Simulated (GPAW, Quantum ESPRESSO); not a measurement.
**Near-edge structure at the S K edge of KTiS2 (R-3m)**

What does one-electron theory with a core hole give for the S K edge of KTiS2 (R-3m)?

Calculated with GPAW 26.7.0; X-ray absorption from dipole matrix elements to empty bands, plane-wave PAW LDA.

This is a report of a sequence of runs, with most program output left out.

### 1. Starting point

The structure is trigonal, space group R-3m (No. 166). Conventional cell: a = 3.663 Å, b = 3.663 Å, c = 21.891 Å, α = 90.00°, β = 90.00°, γ = 120.00°. Ti has 6 S at 2.52 Å nearest. K has 6 S at 3.10 Å nearest. Nearest to S lie 3 Ti at 2.52 Å and 3 K at 3.10 Å. Farther neighbours and most contacts between anions are not listed.

Coordinates:

```
Ti K S
1.0
     1.83128    1.05729    7.29687
    -1.83128    1.05729    7.29687
     0.00000   -2.11458    7.29687
Ti K S
1 1 2
Direct
  0.00000 0.00000 0.00000
  0.50000 0.50000 0.50000
  0.27053 0.27053 0.27053
  0.72947 0.72947 0.72947
```

### 2. The field without a hole

A plain self-consistent run shows whether there is a gap, which decides the set-up of the core-hole run.

File scf.py:

```python
import numpy as np
from ase import Atoms
from ase.parallel import parprint, paropen
from gpaw import GPAW, PW, FermiDirac, Mixer, MixerDif, setup_paths
from gpaw.test import gen
setup_paths.insert(0, '.')
gen('S', name='nch1s', xcname='LDA', corehole=(1, 0, 0), write_xml=True)
from gpaw.mpi import world
world.barrier()

atoms = Atoms('TiKS2',
    cell=[[1.83127795, 1.05728882, 7.29687015],
     [-1.83127795, 1.05728882, 7.29687015],
     [0, -2.11457764, 7.29687015]],
    scaled_positions=[[0, 0, 0],
     [0.5, 0.5, 0.5],
     [0.270526, 0.270526, 0.270526],
     [0.729474, 0.729474, 0.729474]],
    pbc=True)
atoms.calc = calc = GPAW(legacy_gpaw=True, mode=PW(500, force_complex_dtype=True), xc='LDA', setups={2: 'nch1s'},
    kpts={'size': (8, 8, 8), 'gamma': True}, occupations=FermiDirac(0.05),
    charge=0, mixer=Mixer(0.1, 5, 50), maxiter=150,
    convergence={'density': 0.0001, 'eigenstates': 1e-6}, txt='scf.txt')
energy = atoms.get_potential_energy() + calc.get_reference_energy()
ef = calc.get_fermi_level()
out = dict(energy=energy, fermi=ef, forces=atoms.get_forces().tolist())
parprint(f'all-electron energy {energy:.4f} eV, Fermi level {ef:.4f} eV')
ev = np.array([[calc.get_eigenvalues(k, s) for k in range(len(calc.get_ibz_k_points()))] for s in range(calc.get_number_of_spins())])
out['homo'], out['lumo'], out['counts'] = ev[ev < ef].max(), ev[ev > ef].min(), sorted(set((ev < ef).sum((0, 2)).tolist()))
out['filled'] = (ev[:, 0] < ef).sum(1).tolist()
import json
with paropen('out.json', 'w') as f:
    json.dump(out, f)
```

Started as:

```console
$ OMP_NUM_THREADS=1 mpirun -n 4 gpaw python scf.py
```

The mesh shows no gap, so the system is treated as a metal and the core electron is put at the Fermi level (neutral cell).

### 3. Reference energy of the supercell

The photon energy needs a difference of total energies, so the cell and mesh of the coming hole run are first run without a hole.

Changes to scf.py since step 2:

```diff
@@ -10,13 +10,21 @@
 
-atoms = Atoms('TiKS2',
-    cell=[[1.83127795, 1.05728882, 7.29687015],
-     [-1.83127795, 1.05728882, 7.29687015],
-     [0, -2.11457764, 7.29687015]],
+atoms = Atoms('Ti3K3S6',
+    cell=[[0, 6.34373291, 0],
+     [5.49383385, 3.17186645, 0],
+     [-1.83127795, -1.05728882, -7.29687015]],
     scaled_positions=[[0, 0, 0],
-     [0.5, 0.5, 0.5],
-     [0.270526, 0.270526, 0.270526],
-     [0.729474, 0.729474, 0.729474]],
+     [0.33333333, 0.33333333, 0],
+     [0.66666667, 0.66666667, 0],
+     [0, 0.5, 0.5],
+     [0.33333333, 0.83333333, 0.5],
+     [0.66666667, 0.16666667, 0.5],
+     [0, 0.729474, 0.188422],
+     [0.33333333, 0.06280733, 0.188422],
+     [0.66666667, 0.39614067, 0.188422],
+     [0, 0.270526, 0.811578],
+     [0.33333333, 0.60385933, 0.811578],
+     [0.66666667, 0.93719267, 0.811578]],
     pbc=True)
-atoms.calc = calc = GPAW(legacy_gpaw=True, mode=PW(500, force_complex_dtype=True), xc='LDA', setups={2: 'nch1s'},
-    kpts={'size': (8, 8, 8), 'gamma': True}, occupations=FermiDirac(0.05),
+atoms.calc = calc = GPAW(legacy_gpaw=True, mode=PW(500, force_complex_dtype=True), xc='LDA', setups={6: 'nch1s'},
+    kpts={'size': (3, 3, 3), 'gamma': True}, occupations=FermiDirac(0.1),
     charge=0, mixer=Mixer(0.1, 5, 50), maxiter=150,
```

Reference energy: -183563.004 eV with the cores included.

### 4. Spectrum with XCH, S atom 3

The holes are 6.3 Å apart. In GPAW the data set carries the hole's charge, so charge=0 means a charged cell and charge=-1 a neutral one. The excited electron is kept in the cell, where it fills the lowest empty states and screens the hole. After the field has converged, empty bands are computed with the density fixed and the dipole matrix elements are summed.

The absorber has 3 Ti at 2.52 Å and 3 K at 3.10 Å (distorted octahedral, site symmetry 3m).

File xas.py:

```python
import numpy as np
from ase import Atoms
from ase.parallel import parprint, paropen
from gpaw import GPAW, PW, FermiDirac, Mixer, MixerDif, setup_paths
from gpaw.test import gen
setup_paths.insert(0, '.')
gen('S', name='fch1s', xcname='LDA', corehole=(1, 0, 1), write_xml=True)
from gpaw.mpi import world
world.barrier()

atoms = Atoms('Ti3K3S6',
    cell=[[0, 6.34373291, 0],
     [5.49383385, 3.17186645, 0],
     [-1.83127795, -1.05728882, -7.29687015]],
    scaled_positions=[[0, 0, 0],
     [0.33333333, 0.33333333, 0],
     [0.66666667, 0.66666667, 0],
     [0, 0.5, 0.5],
     [0.33333333, 0.83333333, 0.5],
     [0.66666667, 0.16666667, 0.5],
     [0, 0.729474, 0.188422],
     [0.33333333, 0.06280733, 0.188422],
     [0.66666667, 0.39614067, 0.188422],
     [0, 0.270526, 0.811578],
     [0.33333333, 0.60385933, 0.811578],
     [0.66666667, 0.93719267, 0.811578]],
    pbc=True)
atoms.calc = calc = GPAW(legacy_gpaw=True, mode=PW(500, force_complex_dtype=True), xc='LDA', setups={6: 'fch1s'},
    kpts={'size': (3, 3, 3), 'gamma': True}, occupations=FermiDirac(0.1),
    charge=-1, mixer=Mixer(0.1, 5, 50), maxiter=150,
    convergence={'density': 0.0001, 'eigenstates': 1e-6}, txt='scf.txt')
energy = atoms.get_potential_energy() + calc.get_reference_energy()
ef = calc.get_fermi_level()
out = dict(energy=energy, fermi=ef, forces=atoms.get_forces().tolist())
parprint(f'all-electron energy {energy:.4f} eV, Fermi level {ef:.4f} eV')
ev = np.array([[calc.get_eigenvalues(k, s) for k in range(len(calc.get_ibz_k_points()))] for s in range(calc.get_number_of_spins())])
out['homo'], out['lumo'], out['counts'] = ev[ev < ef].max(), ev[ev > ef].min(), sorted(set((ev < ef).sum((0, 2)).tolist()))
out['filled'] = (ev[:, 0] < ef).sum(1).tolist()

from ase.units import Ha
from gpaw.xas import dipole_matrix_elements
nb = int(calc.get_number_of_electrons() / 2) + 169
top, nb = nb, nb + 8 + nb // 12
nscf = calc.fixed_density(kpts={'size': (4, 4, 3), 'gamma': True}, nbands=nb,
    convergence={'bands': top, 'eigenstates': 5e-3}, maxiter=60, txt='nscf.txt')
cell = atoms.cell.array
ops = [cell.T @ U.T @ np.linalg.inv(cell.T) for U in nscf.wfs.kd.symmetry.op_scc]
E = np.arange(-6, 34, 0.1)
fwhm = np.interp(E, [4, 25], [0.9, 3.5])
Y, X, zero, highest = 0, 0, 1e9, 1e9
for spin in range(nscf.get_number_of_spins()):
    wfs = nscf.wfs
    mine = wfs.bd.get_slice()  # this rank's bands
    A = dipole_matrix_elements(wfs.setups[6])
    eps = np.zeros((wfs.kd.nibzkpts, nb))
    d = np.zeros((3, A.shape[1], wfs.kd.nibzkpts, nb), complex)
    for kpt in wfs.kpt_u:
        if kpt.s == spin and 6 in kpt.P_ani:
            eps[kpt.k, mine] = kpt.eps_n * Ha
            d[:, :, kpt.k, mine] = (kpt.weight * wfs.nspins / 2) ** 0.5 * np.inner(A, kpt.P_ani[6])
    world.sum(eps)
    world.sum(d)
    T = np.einsum('amkn,bmkn->abkn', d, d.conj()).real
    T = sum(np.einsum('ai,ijkn,bj->abkn', R, T, R) for R in ops) / len(ops)
    empty = eps > ef
    zero, highest = min(zero, eps[empty].min()), min(highest, eps[:, top - 1].min())
    lines = [(eps, T, empty)] if spin == 0 else lines + [(eps, T, empty)]
for eps, T, empty in lines:
    f = np.einsum('aakn->akn', T).reshape(3, -1)
    x = eps.ravel() - zero
    w = np.interp(x, E, fwhm) / 2.35482
    g = np.exp(-0.5 * ((E[:, None] - x) / w) ** 2) / (w * (2 * np.pi) ** 0.5)
    Y = Y + (f * empty.ravel()) @ g.T
    X = X + (f * ~empty.ravel()) @ g.T
out.update(E=E.round(2).tolist(), xas=Y.tolist(), xes=X.tolist(), zero=zero, valid=highest - zero, nk=len(eps), nb=nb)
for i in range(0, len(E), 10):
    parprint(f'{E[i]:7.2f}', *(f'{v:10.3e}' for v in Y[:, i]))
import json
with paropen('out.json', 'w') as f:
    json.dump(out, f)
```

Started as:

```console
$ OMP_NUM_THREADS=1 mpirun -n 4 gpaw python xas.py
```

The S K spectrum, S atom 3, excited-electron core hole (neutral cell) (energy from the lowest empty level; intensity scaled to a mean of 1 over the first 20 eV; polarised curves are means over the symmetry-equivalent atoms):

```csv
E (eV),isotropic,ε ⊥ c,ε ∥ c
-2.0,0.00,0.00,0.00
-1.5,0.00,0.00,0.00
-1.0,0.01,0.01,0.00
-0.5,0.09,0.11,0.07
0.0,0.45,0.52,0.32
0.5,0.76,0.85,0.58
1.0,0.68,0.77,0.52
1.5,1.23,1.44,0.82
2.0,1.52,1.59,1.37
2.5,0.86,0.62,1.35
3.0,0.54,0.32,0.97
3.5,0.49,0.44,0.59
4.0,0.52,0.54,0.49
4.5,0.62,0.63,0.59
5.0,0.92,0.88,0.99
5.5,1.30,1.29,1.32
6.0,1.59,1.67,1.41
6.5,1.69,1.84,1.40
7.0,1.75,1.81,1.61
7.5,1.86,1.77,2.04
8.0,1.84,1.66,2.22
8.5,1.68,1.51,2.01
9.0,1.43,1.36,1.57
9.5,1.18,1.20,1.14
10.0,0.94,1.01,0.81
10.5,0.77,0.85,0.60
11.0,0.68,0.76,0.51
11.5,0.65,0.71,0.52
12.0,0.64,0.67,0.56
12.5,0.64,0.65,0.61
13.0,0.64,0.65,0.63
13.5,0.63,0.63,0.64
14.0,0.62,0.61,0.64
14.5,0.62,0.62,0.64
15.0,0.67,0.67,0.65
15.5,0.74,0.77,0.68
16.0,0.83,0.88,0.73
16.5,0.92,0.98,0.82
17.0,1.01,1.05,0.93
17.5,1.09,1.11,1.05
18.0,1.15,1.15,1.15
18.5,1.18,1.16,1.23
19.0,1.17,1.12,1.27
19.5,1.11,1.04,1.27
20.0,1.03,0.93,1.24
20.5,0.95,0.83,1.18
21.0,0.89,0.78,1.12
21.5,0.85,0.76,1.04
22.0,0.84,0.78,0.97
22.5,0.84,0.81,0.90
23.0,0.84,0.84,0.84
23.5,0.83,0.85,0.80
24.0,0.82,0.85,0.76
24.5,0.81,0.84,0.75
25.0,0.80,0.82,0.74
25.5,0.79,0.80,0.75
26.0,0.79,0.79,0.77
26.5,0.79,0.79,0.80
27.0,0.81,0.80,0.83
27.5,0.84,0.83,0.86
28.0,0.88,0.87,0.89
28.5,0.92,0.93,0.92
29.0,0.98,0.99,0.94
29.5,1.03,1.07,0.96
30.0,1.08,1.14,0.97
30.5,1.13,1.21,0.98
```

Main maxima below 24 eV (height): 0.5 eV (0.76), 1.9 eV (1.58), 7.7 eV (1.87) and 18.6 eV (1.18). A K edge sees empty p states; the first features are S p mixed into the empty d states of the Ti neighbours, and the broad ones above probably into the cations' higher empty bands.

The total-energy difference is 2473.63 eV. One term is added: -16.82 eV, since the hole is spin-paired here and a spin-polarised one costs that much less in the free atom (computed apart). The photon energy is then 2456.81 eV. The functional leaves an error in such absolute values: in the free atom LDA prices this hole 9.1 eV below PBE (computed apart), and PBE is itself good to a few eV.

### 5. Runs not followed above

These runs aren't followed: redraws of a spectrum that repeat one shown, runs with a planted fault or a state judged unsound, or a program's part that gave no sound spectrum.

| program | step | status | elapsed |
| --- | --- | --- | --- |
| Quantum ESPRESSO | ground state | converged | 95 s |
| Quantum ESPRESSO | no core hole | timeout | 7.3 min |
| Quantum ESPRESSO | supercell ground state | converged | 2.5 min |
| Quantum ESPRESSO | core-hole potential | converged | 0.61 s |
| Quantum ESPRESSO | supercell with XCH | converged | 2.5 min |
| Quantum ESPRESSO | spectrum with XCH | timeout | 10 min |
| Quantum ESPRESSO | supercell with XCH | converged | 2.6 min |
| Quantum ESPRESSO | edge energy | converged | 0 s |

### 6. Summary of results

```json
{
  "absorber and edge": "S K, atom 3 of the ground-state input (counted from 1)",
  "surroundings": "3 Ti at 2.52 Å and 3 K at 3.10 Å (distorted octahedral, site symmetry 3m)",
  "highest intensity below 16 eV": "7.7 eV above the zero, height 1.87",
  "photon energy of the zero, with the added terms": "2456.8 eV (raw 2473.6 eV; LDA puts this hole about 9 eV below PBE, itself good to a few eV)"
}
```

The S K edge of atom 3, with 3 Ti at 2.52 Å and 3 K at 3.10 Å (distorted octahedral, site symmetry 3m), has its highest intensity of the first 16 eV at 7.7 eV above the zero, near 2465 eV in photon energy (LDA puts this hole about 9 eV below PBE, itself good to a few eV), 1.9 times the mean level of the first 20 eV (Gaussian full width 0.9 eV up to 4 eV, rising linearly to 3.5 eV at 25 eV). At the S K edge of atom 3 polarisation matters most near 2.7 eV, where the curves differ by 0.8 on this scale. The same cell was also set up in Quantum ESPRESSO; that part failed, was judged unsound or used a data set known to give false states; its runs are listed without their results. 1 further run of this session is left out of this account as redundant. The primitive cell holds an odd number of electrons, so a spin-paired run has to come out metallic; that is right for a metal, but some such compounds are magnetic or distorted insulators. The holes are only 6.3 Å apart, so the shape is probably not converged with cell size; no larger cell was run here. The mesh is coarse (0.29 Å⁻¹ between points), so small maxima may be mesh ripples. The structure is a computed Materials Project entry and may be a hypothetical form.

[Logs are printed without paths, hosts, clocks, repeated set-up lines and the standing remarks that a program may print on its own settings, such as how far it seeks lower states.]

[Hosts, paths, dates, database ids (printed as entryN), source tags and the programs' standing remarks are cut or masked in the printed files.]

[Lists of maxima count a maximum above −3 eV only where it reaches 4 % of the highest in the window and stands out from its surroundings by 2 % of it (1.5 % where it reaches 55 %); shoulders and weaker maxima are passed over, and of the rest the first, up to two pre-edge ones and the few strongest are named.]

[This study's Quantum ESPRESSO runs used version 7.5.]
